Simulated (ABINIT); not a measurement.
# Ce (Fm-3m): from the cell to the phonon bands, part 3 of 4

How does Ce (Fm-3m) vibrate, and is this structure a minimum?

ABINIT 10.8.3; DFT PBE, scalar-relativistic, plane waves, PseudoDojo norm-conserving, 4f in core pseudopotentials.

So far. Step 3 (Relaxing the cell and atoms): The volume changes by +12.3 % in this run and stands +12.3 % from the first cell.

**8. Linear response on the mesh**

Linear response treats each wavevector in the unit cell, with no supercell; the 4×4×4 mesh fixes the range of the force constants to be had.

Contents of dfpt_q.abi:

```
ndtset 7

# wavevectors
qpt1 0.25 0.0 0.0
qpt2 0.5 0.0 0.0
qpt3 0.25 0.25 0.0
qpt4 0.5 0.25 0.0
qpt5 -0.25 0.25 0.0
qpt6 0.5 0.5 0.0
qpt7 -0.25 0.5 0.25

# displacements
getwfk_filepath "gso_WFK"
getwfq_filepath "gso_WFK"
kptopt 3
nqpt 1
rfphon 1
rfatpol 1 1
rfdir 1 1 1
tolvrs 1.0d-10
prtwf 0

# basis, mesh and filling
ecut 20.0
ngkpt 12 12 12
nshiftk 1
shiftk 0.0 0.0 0.0
istwfk *1
occopt 3
tsmear 0.01
nband 11
nstep 100
diemac 1000000.0
prtebands 0
prtgsr 0
useylm 1

# cell and atoms
acell 7.16875194 7.16875194 7.16875194
rprim 
    -0.7071067812 0.0 0.7071067812
    0.0 0.7071067812 0.7071067812
    -0.7071067812 0.7071067812 0.0
ntypat 1
znucl 58
natom 1
typat 1
xred 
    0.0 0.0 0.0
pp_dirpath "./pseudo"
pseudos "Ce.upf"
```

Run with:

```bash
OMP_NUM_THREADS=1 mpirun -n 4 abinit dfpt_q.abi > dfpt_q.log
```

Numbers of over 12 decimals in the logs are rounded to 6 here.

dfpt_q.abo, the main output file:

```text
[banners, grids, parts of the stress and lines that vanish by symmetry left out]
- input  file    -> dfpt_q.abi
- output file    -> dfpt_q.abo
- root for input  files -> dfpt_qi
[...]
DATASET    1 : space group Fm -3 m (#225); Bravais cF (face-center cubic)
[...]
nfft =       27000          nkpt =        1728
[...]
DATASET    2 : space group Fm -3 m (#225); Bravais cF (face-center cubic)
[...]
nfft =       27000          nkpt =        1728
[...]
DATASET    3 : space group Fm -3 m (#225); Bravais cF (face-center cubic)
[...]
nfft =       27000          nkpt =        1728
[...]
DATASET    4 : space group Fm -3 m (#225); Bravais cF (face-center cubic)
[...]
nfft =       27000          nkpt =        1728
[...]
DATASET    5 : space group Fm -3 m (#225); Bravais cF (face-center cubic)
[...]
nfft =       27000          nkpt =        1728
[...]
DATASET    6 : space group Fm -3 m (#225); Bravais cF (face-center cubic)
[...]
nfft =       27000          nkpt =        1728
[...]
DATASET    7 : space group Fm -3 m (#225); Bravais cF (face-center cubic)
[...]
nfft =       27000          nkpt =        1728
[...]
== DATASET  1 ==================================================================
[...]
cutoff_energies: {ecut:  20.0, pawecutdg:  -1.0, }
[...]
Perturbation : displacement of atom   1   along direction   1
[...]
-ETOT  1   61.443047090900     -9.702E+02 2.423E+00 1.092E+06
 ETOT  2   93.727156703337      3.228E+01 4.634E-02 1.663E+06
 ETOT  3   1.017463     -9.271E+01 2.304E-02 4.335E+02
 ETOT  4  0.992647     -2.482E-02 8.559E-04 7.222E-01
 ETOT  5  0.992541     -1.056E-04 2.263E-05 4.181E-02
[...]
At SCF step   11       vres2   =  5.95E-12 < tolvrs=  1.00E-10 =>converged.
[...]
Perturbation : displacement of atom   1   along direction   2
[...]
-ETOT  1  0.548158     -8.449E+02 2.579E+00 5.903E+01
[...]
At SCF step   10       vres2   =  4.33E-12 < tolvrs=  1.00E-10 =>converged.
[...]
Phonon wavevector (reduced coordinates) :  0.25000  0.00000  0.00000
 Phonon energies in Hartree :
[...]
Phonon frequencies in cm-1    :
-  3.191143E+01  3.191143E+01  7.039077E+01
[...]
== DATASET  2 ==================================================================
[...]
cutoff_energies: {ecut:  20.0, pawecutdg:  -1.0, }
[...]
Perturbation : displacement of atom   1   along direction   1
[...]
-ETOT  1   11.576073216687     -1.013E+03 2.319E+00 4.723E+04
[...]
At SCF step   11       vres2   =  4.30E-12 < tolvrs=  1.00E-10 =>converged.
[...]
Perturbation : displacement of atom   1   along direction   2
[...]
-ETOT  1  0.689869     -8.515E+02 2.594E+00 6.820E+01
[...]
At SCF step    9       vres2   =  3.77E-12 < tolvrs=  1.00E-10 =>converged.
[...]
Phonon wavevector (reduced coordinates) :  0.50000  0.00000  0.00000
 Phonon energies in Hartree :
[...]
Phonon frequencies in cm-1    :
-  3.910814E+01  3.910814E+01  8.818670E+01
[...]
== DATASET  3 ==================================================================
[...]
cutoff_energies: {ecut:  20.0, pawecutdg:  -1.0, }
[...]
Perturbation : displacement of atom   1   along direction   1
[...]
-ETOT  1   43.354767141653     -9.335E+02 2.453E+00 5.707E+05
[...]
Phonon wavevector (reduced coordinates) :  0.25000  0.25000  0.00000
 Phonon energies in Hartree :
[...]
Phonon frequencies in cm-1    :
-  5.270601E+01  5.270601E+01  6.940195E+01
[...]
== DATASET  4 ==================================================================
[...]
cutoff_energies: {ecut:  20.0, pawecutdg:  -1.0, }
[...]
Perturbation : displacement of atom   1   along direction   1
[...]
-ETOT  1   12.355666247788     -9.857E+02 2.366E+00 5.206E+04
[...]
Perturbation : displacement of atom   1   along direction   2
[...]
-ETOT  1   5.882906     -9.036E+02 2.486E+00 2.093E+04
[...]
Perturbation : displacement of atom   1   along direction   3
[...]
-ETOT  1   1.200686     -8.681E+02 2.627E+00 4.911E+01
[...]
Phonon wavevector (reduced coordinates) :  0.50000  0.25000  0.00000
 Phonon energies in Hartree :
[...]
Phonon frequencies in cm-1    :
-  5.844344E+01  6.824911E+01  9.010809E+01
[...]
== DATASET  5 ==================================================================
[...]
cutoff_energies: {ecut:  20.0, pawecutdg:  -1.0, }
[...]
Perturbation : displacement of atom   1   along direction   1
[...]
-ETOT  1   9.276446     -9.212E+02 2.505E+00 5.215E+04
[...]
Perturbation : displacement of atom   1   along direction   3
[...]
-ETOT  1  0.841359     -8.518E+02 2.616E+00 5.548E+01
[...]
Phonon wavevector (reduced coordinates) : -0.25000  0.25000  0.00000
 Phonon energies in Hartree :
[...]
Phonon frequencies in cm-1    :
-  4.578721E+01  7.111486E+01  8.005308E+01
[...]
== DATASET  6 ==================================================================
[...]
cutoff_energies: {ecut:  20.0, pawecutdg:  -1.0, }
[...]
Perturbation : displacement of atom   1   along direction   1
[...]
-ETOT  1   6.238035     -9.581E+02 2.533E+00 1.421E+04
[...]
Phonon wavevector (reduced coordinates) :  0.50000  0.50000  0.00000
 Phonon energies in Hartree :
[...]
Phonon frequencies in cm-1    :
-  7.727042E+01  7.727042E+01  9.827364E+01
[...]
== DATASET  7 ==================================================================
[...]
cutoff_energies: {ecut:  20.0, pawecutdg:  -1.0, }
[...]
Perturbation : displacement of atom   1   along direction   1
[...]
-ETOT  1   3.047343     -9.261E+02 3.568E+00 3.560E+03
[...]
At SCF step   10       vres2   =  1.22E-11 < tolvrs=  1.00E-10 =>converged.
[...]
Perturbation : displacement of atom   1   along direction   2
[...]
-ETOT  1   4.053639     -9.533E+02 3.230E+00 5.328E+03
[...]
ETOT  9   2.035753     -1.478E-12 7.006E-12 2.953E-09
 ETOT 10   2.035753     -8.754E-12 2.536E-12 1.269E-11
 At SCF step   10       vres2   =  1.27E-11 < tolvrs=  1.00E-10 =>converged.
[...]
Phonon wavevector (reduced coordinates) : -0.25000  0.50000  0.25000
 Phonon energies in Hartree :
[...]
Phonon frequencies in cm-1    :
-  6.666095E+01  8.642739E+01  8.642739E+01
[...]
fcart7     0.0000000000E+00  0.0000000000E+00  0.0000000000E+00
       
================================================================================
```

It took 31 min on 4 MPI ranks of Arm Neoverse V2, shared host.

Read from the output:

```yaml
lowest_mode_on_the_q_mesh_acoustic_ones_at_the_zone_centre_apart: 31.91 cm⁻¹
```

Frequencies (cm⁻¹) before the sum rule at the irreducible wavevectors but Γ, which is solved apart; negative means imaginary. Frequencies by wavevector:

| q (fractions) | star | mode 1 | mode 2 | mode 3 |
| --- | --- | --- | --- | --- |
| 0.25 0 0 | 8 | 31.91 | 31.91 | 70.39 |
| 0.5 0 0 | 4 | 39.11 | 39.11 | 88.19 |
| 0.25 0.25 0 | 6 | 52.71 | 52.71 | 69.4 |
| 0.5 0.25 0 | 24 | 58.44 | 68.25 | 90.11 |
| -0.25 0.25 0 | 12 | 45.79 | 71.11 | 80.05 |
| 0.5 0.5 0 | 3 | 77.27 | 77.27 | 98.27 |
| -0.25 0.5 0.25 | 6 | 66.66 | 86.43 | 86.43 |

**9. Dispersion**

anaddb transforms the dynamical matrices to force constants and back along the path; points of the mesh come back as solved, but for the sum rule and, in polar crystals, the LO-TO term at Γ; the rest is interpolation.

Contents of anaddb.abi:

```
ddb_filepath "all_DDB"
output_file "anaddb.abo"
outdata_prefix "anaddb"
ifcflag 1
ngqpt 4 4 4
nqshft 1
q1shft 0.0 0.0 0.0
asr 1
chneut 0
dipdip 0
dipquad 0
quadquad 0
enunit 0
eivec 0
nph1l 62
qph1l 
    0.0 0.0 0.0 1.0
    0.0 0.05 0.05 1.0
    0.0 0.1 0.1 1.0
    0.0 0.15 0.15 1.0
    0.0 0.2 0.2 1.0
    0.0 0.25 0.25 1.0
    0.0 0.3 0.3 1.0
    0.0 0.35 0.35 1.0
    0.0 0.4 0.4 1.0
    0.0 0.45 0.45 1.0
    0.0 0.5 0.5 1.0
    0.0 0.5125 0.4875 1.0
    0.0 0.525 0.475 1.0
    0.0 0.5375 0.4625 1.0
    0.0 0.55 0.45 1.0
    0.0 0.5625 0.4375 1.0
    0.0 0.575 0.425 1.0
    0.0 0.5875 0.4125 1.0
    0.0 0.6 0.4 1.0
    0.0 0.6125 0.3875 1.0
    0.0 0.625 0.375 1.0
    -0.375 0.375 0.0 1.0
    -0.3375 0.3375 0.0 1.0
    -0.3 0.3 0.0 1.0
    -0.2625 0.2625 0.0 1.0
    -0.225 0.225 0.0 1.0
    -0.1875 0.1875 0.0 1.0
    -0.15 0.15 0.0 1.0
    -0.1125 0.1125 0.0 1.0
    -0.075 0.075 0.0 1.0
    -0.0375 0.0375 0.0 1.0
    0.0 0.0 0.0 1.0
    0.0 0.05 0.0 1.0
    0.0 0.1 0.0 1.0
    0.0 0.15 0.0 1.0
    0.0 0.2 0.0 1.0
    0.0 0.25 0.0 1.0
    0.0 0.3 0.0 1.0
    0.0 0.35 0.0 1.0
    0.0 0.4 0.0 1.0
    0.0 0.45 0.0 1.0
    0.0 0.5 0.0 1.0
    -0.025 0.5 0.025 1.0
    -0.05 0.5 0.05 1.0
    -0.075 0.5 0.075 1.0
    -0.1 0.5 0.1 1.0
    -0.125 0.5 0.125 1.0
    -0.15 0.5 0.15 1.0
    -0.175 0.5 0.175 1.0
    -0.2 0.5 0.2 1.0
    -0.225 0.5 0.225 1.0
    -0.25 0.5 0.25 1.0
    -0.225 0.5 0.275 1.0
    -0.2 0.5 0.3 1.0
    -0.175 0.5 0.325 1.0
    -0.15 0.5 0.35 1.0
    -0.125 0.5 0.375 1.0
    -0.1 0.5 0.4 1.0
    -0.075 0.5 0.425 1.0
    -0.05 0.5 0.45 1.0
    -0.025 0.5 0.475 1.0
    0.0 0.5 0.5 1.0
```

Contents of mrgddb.in:

```
all_DDB
merged
8
dfpt_gammao_DDB
dfpt_qo_DS1_DDB
dfpt_qo_DS2_DDB
dfpt_qo_DS3_DDB
dfpt_qo_DS4_DDB
dfpt_qo_DS5_DDB
dfpt_qo_DS6_DDB
dfpt_qo_DS7_DDB
```

Run with:

```bash
mrgddb < mrgddb.in > mrgddb.log
OMP_NUM_THREADS=1 anaddb anaddb.abi > anaddb.log
```

anaddb.abo, the main output file:

```text
[banners, grids, parts of the stress and lines that vanish by symmetry left out]
-outvars_anaddb: echo values of input variables ----------------------

 Flags :
[...]
Phonon wavevector (reduced coordinates) :  0.00000  0.00000  0.00000
 Phonon energies in Hartree :
[...]
Phonon frequencies in cm-1    :
-  0.000000E+00  0.000000E+00  0.000000E+00
[...]
Phonon wavevector (reduced coordinates) :  0.00000  0.05000  0.05000
 Phonon energies in Hartree :
[...]
Phonon frequencies in cm-1    :
-  1.216885E+01  1.216885E+01  1.543064E+01
[...]
Phonon wavevector (reduced coordinates) :  0.00000  0.10000  0.10000
 Phonon energies in Hartree :
[...]
Phonon frequencies in cm-1    :
-  2.383674E+01  2.383674E+01  3.049120E+01
[...]
Phonon wavevector (reduced coordinates) :  0.00000  0.15000  0.15000
 Phonon energies in Hartree :
[...]
Phonon frequencies in cm-1    :
-  3.459124E+01  3.459124E+01  4.477065E+01
[...]
Phonon wavevector (reduced coordinates) :  0.00000  0.20000  0.20000
 Phonon energies in Hartree :
[...]
Phonon frequencies in cm-1    :
-  4.420908E+01  4.420908E+01  5.785188E+01
  Phonon wavevector (reduced coordinates) :  0.00000  0.25000  0.25000
 Phonon energies in Hartree :
[...]
Phonon frequencies in cm-1    :
-  5.270795E+01  5.270795E+01  6.940342E+01
  Phonon wavevector (reduced coordinates) :  0.00000  0.30000  0.30000
 Phonon energies in Hartree :
[...]
Phonon frequencies in cm-1    :
-  6.024751E+01  6.024751E+01  7.923065E+01
  Phonon wavevector (reduced coordinates) :  0.00000  0.35000  0.35000
 Phonon energies in Hartree :
[...]
Phonon frequencies in cm-1    :
-  6.687652E+01  6.687652E+01  8.721890E+01
  Phonon wavevector (reduced coordinates) :  0.00000  0.40000  0.40000
 Phonon energies in Hartree :
[...]
Phonon frequencies in cm-1    :
-  7.231162E+01  7.231162E+01  9.321656E+01
  Phonon wavevector (reduced coordinates) :  0.00000  0.45000  0.45000
 Phonon energies in Hartree :
[...]
Phonon frequencies in cm-1    :
-  7.597101E+01  7.597101E+01  9.698374E+01
  Phonon wavevector (reduced coordinates) :  0.00000  0.50000  0.50000
 Phonon energies in Hartree :
[...]
Phonon frequencies in cm-1    :
-  7.727174E+01  7.727174E+01  9.827469E+01
  Phonon wavevector (reduced coordinates) :  0.00000  0.51250  0.48750
 Phonon energies in Hartree :
[...]
Phonon frequencies in cm-1    :
-  7.711467E+01  7.732576E+01  9.820399E+01
  Phonon wavevector (reduced coordinates) :  0.00000  0.52500  0.47500
 Phonon energies in Hartree :
[...]
Phonon frequencies in cm-1    :
-  7.664761E+01  7.748482E+01  9.799183E+01
  Phonon wavevector (reduced coordinates) :  0.00000  0.53750  0.46250
 Phonon energies in Hartree :
[...]
Phonon frequencies in cm-1    :
-  7.588288E+01  7.774022E+01  9.763799E+01
[...]
Phonon wavevector (reduced coordinates) : -0.17500  0.50000  0.32500
 Phonon energies in Hartree :
[...]
Phonon frequencies in cm-1    :
-  6.890273E+01  8.135206E+01  9.187811E+01
  Phonon wavevector (reduced coordinates) : -0.15000  0.50000  0.35000
 Phonon energies in Hartree :
[...]
Phonon frequencies in cm-1    :
-  7.040040E+01  8.006418E+01  9.347237E+01
  Phonon wavevector (reduced coordinates) : -0.12500  0.50000  0.37500
 Phonon energies in Hartree :
[...]
Phonon frequencies in cm-1    :
-  7.204544E+01  7.904676E+01  9.487997E+01
  Phonon wavevector (reduced coordinates) : -0.10000  0.50000  0.40000
 Phonon energies in Hartree :
[...]
Phonon frequencies in cm-1    :
-  7.367561E+01  7.829894E+01  9.607058E+01
  Phonon wavevector (reduced coordinates) : -0.07500  0.50000  0.42500
 Phonon energies in Hartree :
[...]
Phonon frequencies in cm-1    :
-  7.513425E+01  7.779270E+01  9.702086E+01
  Phonon wavevector (reduced coordinates) : -0.05000  0.50000  0.45000
 Phonon energies in Hartree :
[...]
Phonon frequencies in cm-1    :
-  7.628420E+01  7.748278E+01  9.771289E+01
  Phonon wavevector (reduced coordinates) : -0.02500  0.50000  0.47500
 Phonon energies in Hartree :
[...]
Phonon frequencies in cm-1    :
-  7.701911E+01  7.732116E+01  9.813354E+01
  Phonon wavevector (reduced coordinates) :  0.00000  0.50000  0.50000
 Phonon energies in Hartree :
[...]
Phonon frequencies in cm-1    :
-  7.727174E+01  7.727174E+01  9.827469E+01
-
```

Elapsed: 0.53 s, on 1 thread.

Read from the output:

| Quantity | Value |
| --- | --- |
| lowest frequency on the path | 0 cm⁻¹ |

Anaddb. Phonon branches along the path, in cm⁻¹:

| point | branch 1 | branch 2 | branch 3 |
| --- | --- | --- | --- |
| Γ | 0 | 0 | 0 |
| halfway | 53 | 53 | 69 |
| X | 77 | 77 | 98 |
| halfway | 74 | 78 | 96 |
| U | 65 | 81 | 91 |
| jump to K | 65 | 81 | 91 |
| halfway | 36 | 57 | 73 |
| Γ | 0 | 0 | 0 |
| halfway | 32 | 32 | 70 |
| L | 39 | 39 | 88 |
| halfway | 52 | 67 | 89 |
| W | 67 | 86 | 86 |
| halfway | 72 | 79 | 95 |
| X | 77 | 77 | 98 |

The phonon branches as a text plot (rows in cm⁻¹):

```
     96 |           *****                                     ***
     92 |         **     **                                 **
     88 |        *         *                   *************
     84 |                                     *          * *
     80 |       *      *********             *          *   ***
     76 |           ***                                        **
     72 |         **   **    ** *           *          *     **
     68 |      * *       *     *                      *  ****
     63 |                 *      *
     59 |    ** *          *               *         *  *
     55 |                       *                      *
     51 |      *            *     **                * *
     47 |                    **  *        *        * *
     43 |   ***                *                   **
     39 |                         ***         *****
     35 |   *                   *        *   *
     31 |  *                     *          *
     27 |                           *      *
     23 |  *                      **      *
     18 |                            *  *
     14 | *                         **   *
     10 | *
      6 |                            *  *
      2 |*                            **
         Γ           X  U|K            Γ         L        W     X
```

All branches are real along the path.

**10. Sums over the zone**

Sums over the zone need many more wavevectors than were solved, so the interpolation is sampled on a dense mesh.

Contents of anaddb.abi:

```
ddb_filepath "all_DDB"
output_file "anaddb.abo"
outdata_prefix "anaddb"
ifcflag 1
ngqpt 4 4 4
nqshft 1
q1shft 0.0 0.0 0.0
asr 1
chneut 0
dipdip 0
dipquad 0
quadquad 0
prtdos 2
ng2qpt 15 15 15
dosdeltae 4.5563e-06
ntemper 11
temperinc 100.0
tempermin 0.0
```

Run with:

```bash
OMP_NUM_THREADS=1 anaddb anaddb.abi > anaddb.log
```

anaddb.abo, the main output file:

```text
[banners, grids, parts of the stress and lines that vanish by symmetry left out]
-outvars_anaddb: echo values of input variables ----------------------

 Flags :
     ifcflag         1
 Miscellaneous information :
         asr         1
      chneut         0
 Interatomic Force Constants Inputs :
      dipdip         0
     dipquad         0
    quadquad         0
      ifcana         0
      ifcout         0
 Description of grid 1 :
        brav         1
       ngqpt         4         4         4
      nqshft         1
      q1shft
                     0.00000000E+00  0.00000000E+00  0.00000000E+00
 Phonon DOS information :
   dosdeltae  4.55630000E-06
    dossmear  4.55633525E-06
 Description of grid 2 (Fourier interp. or BZ sampling):
      ng2qpt        15        15        15
      ngrids         4
      q2shft         0.00000000E+00  0.00000000E+00  0.00000000E+00

================================================================================

 read the DDB information and perform some checks

  ==== Info on the Cryst% object ====
 Real(R)+Recip(G) space primitive vectors, cartesian coordinates (Bohr,Bohr^-1):
 R(1)= -5.0690731  0.0000000  5.0690731  G(1)= -0.0986374 -0.0986374  0.0986374
 R(2)=  0.0000000  5.0690731  5.0690731  G(2)=  0.0986374  0.0986374  0.0986374
 R(3)= -5.0690731  5.0690731  0.0000000  G(3)= -0.0986374  0.0986374 -0.0986374
 Unit cell volume ucvol=  2.6050476E+02 bohr^3
 Angles (23,13,12)=  6.00000000E+01  6.00000000E+01  6.00000000E+01 degrees
 Time-reversal symmetry is present
 Reduced atomic positions [iatom, xred, symbol]:
    1)    0.0000000  0.0000000  0.0000000  Ce

 DDB file with 8 blocks has been read.

================================================================================

 Calculation of the interatomic forces

       Homogeneous q point set in the B.Z.
 Grid q points  :       64
  1)   0.00000000E+00  0.00000000E+00  0.00000000E+00
  2)   2.50000000E-01  0.00000000E+00  0.00000000E+00
  3)   5.00000000E-01  0.00000000E+00  0.00000000E+00
  4)  -2.50000000E-01  0.00000000E+00  0.00000000E+00
  5)   0.00000000E+00  2.50000000E-01  0.00000000E+00
  6)   2.50000000E-01  2.50000000E-01  0.00000000E+00
  7)   5.00000000E-01  2.50000000E-01  0.00000000E+00
  8)  -2.50000000E-01  2.50000000E-01  0.00000000E+00
  9)   0.00000000E+00  5.00000000E-01  0.00000000E+00
 10)   2.50000000E-01  5.00000000E-01  0.00000000E+00
 11)   5.00000000E-01  5.00000000E-01  0.00000000E+00
 12)  -2.50000000E-01  5.00000000E-01  0.00000000E+00
 13)   0.00000000E+00 -2.50000000E-01  0.00000000E+00
 14)   2.50000000E-01 -2.50000000E-01  0.00000000E+00
[...]
58)   2.50000000E-01  5.00000000E-01 -2.50000000E-01
 59)   5.00000000E-01  5.00000000E-01 -2.50000000E-01
 60)  -2.50000000E-01  5.00000000E-01 -2.50000000E-01
 61)   0.00000000E+00 -2.50000000E-01 -2.50000000E-01
 62)   2.50000000E-01 -2.50000000E-01 -2.50000000E-01
 63)   5.00000000E-01 -2.50000000E-01 -2.50000000E-01
 64)  -2.50000000E-01 -2.50000000E-01 -2.50000000E-01

 The interatomic forces have been obtained

================================================================================

 Calculation of phonon density of states

 Average speed of sound partial sums:     0.8577149083E-03 (at units)
-                                   =           1.8764 [km/s]

 Debye frequency from partial sums:     0.5234655003E-03 (Ha)
-                                 =     0.3444237535E+01 (THz)
-Debye temperature from partial sums:     0.1652973313E+03 (K)

 Average speed of sound:     0.8947178056E-03 (at units)
-                      =           1.9574 [km/s]

 Debye frequency from DOS:     0.5460484587E-03 (Ha)
-                        =     0.3592826264E+01 (THz)
-Debye temperature from DOS:     0.1724284656E+03 (K)

-
```

Wall time 0.55 s (1 thread).

Read from the output:

- share of modes beyond 3i cm⁻¹ on the dense interpolated mesh: 0
- zero-point energy per atom: 12.23 meV
- heat capacity at 300 K: 24.72 J/(mol atoms K)
- vibrational entropy at 300 K: 55.00 J/(mol atoms K)

The phonon density of states has structure finer than the step of the table below, so its rows give means over 5 cm⁻¹, whole bins alone (the curve runs from -30 to 128 cm⁻¹). Peaks (cm⁻¹: height): 89.0: 0.133.

Tetrahedra. Phonon density of states against wavenumber; means over each step:

| wavenumber (cm⁻¹) | phonon density of states (1/cm⁻¹/cell) |
| --- | --- |
| 0 | 3.0e-6 |
| 5 | 9.8e-5 |
| 10 | 5.3e-4 |
| 15 | 0.00171 |
| 20 | 0.00351 |
| 25 | 0.00589 |
| 30 | 0.00939 |
| 35 | 0.0158 |
| 40 | 0.0328 |
| 45 | 0.0434 |
| 50 | 0.0469 |
| 55 | 0.0490 |
| 60 | 0.0508 |
| 65 | 0.0510 |
| 70 | 0.0451 |
| 75 | 0.0476 |
| 80 | 0.0511 |
| 85 | 0.0579 |
| 90 | 0.0737 |
| 95 | 0.0150 |
| 100 | 3.1e-4 |
| 105 | 0 |

Harmonic thermodynamic functions per atom, summed over the density of states scaled to three modes an atom; melting is ignored. Thermodynamic functions:

| T (K) | F_vib (meV/atom) | S (J/mol-atom/K) | C_V (J/mol-atom/K) |
| --- | --- | --- | --- |
| 0 | 12.23 | 0 | 0 |
| 50 | 9.64 | 13.78 | 18.51 |
| 100 | -1.6 | 28.45 | 23.05 |
| 200 | -40.58 | 45.02 | 24.45 |
| 300 | -92.75 | 55 | 24.72 |
| 400 | -153.6 | 62.12 | 24.82 |
| 500 | -221 | 67.67 | 24.86 |
| 600 | -293.5 | 72.2 | 24.89 |
| 700 | -370.4 | 76.04 | 24.9 |
| 800 | -451 | 79.37 | 24.91 |
| 900 | -534.8 | 82.3 | 24.92 |
| 1000 | -621.5 | 84.93 | 24.92 |

At 300 K the heat capacity has reached 99 % of the Dulong-Petit value.

[end of part 3 of 4]

[Host names and launcher messages were left out of these logs when they were recorded.]

[Logs are printed without paths, hosts, clocks, repeated set-up lines and the standing remarks that a program may print on its own settings, such as how far it seeks lower states.]

[Hosts, paths, dates, database ids (printed as entryN), source tags and the programs' standing remarks are cut or masked in the printed files.]
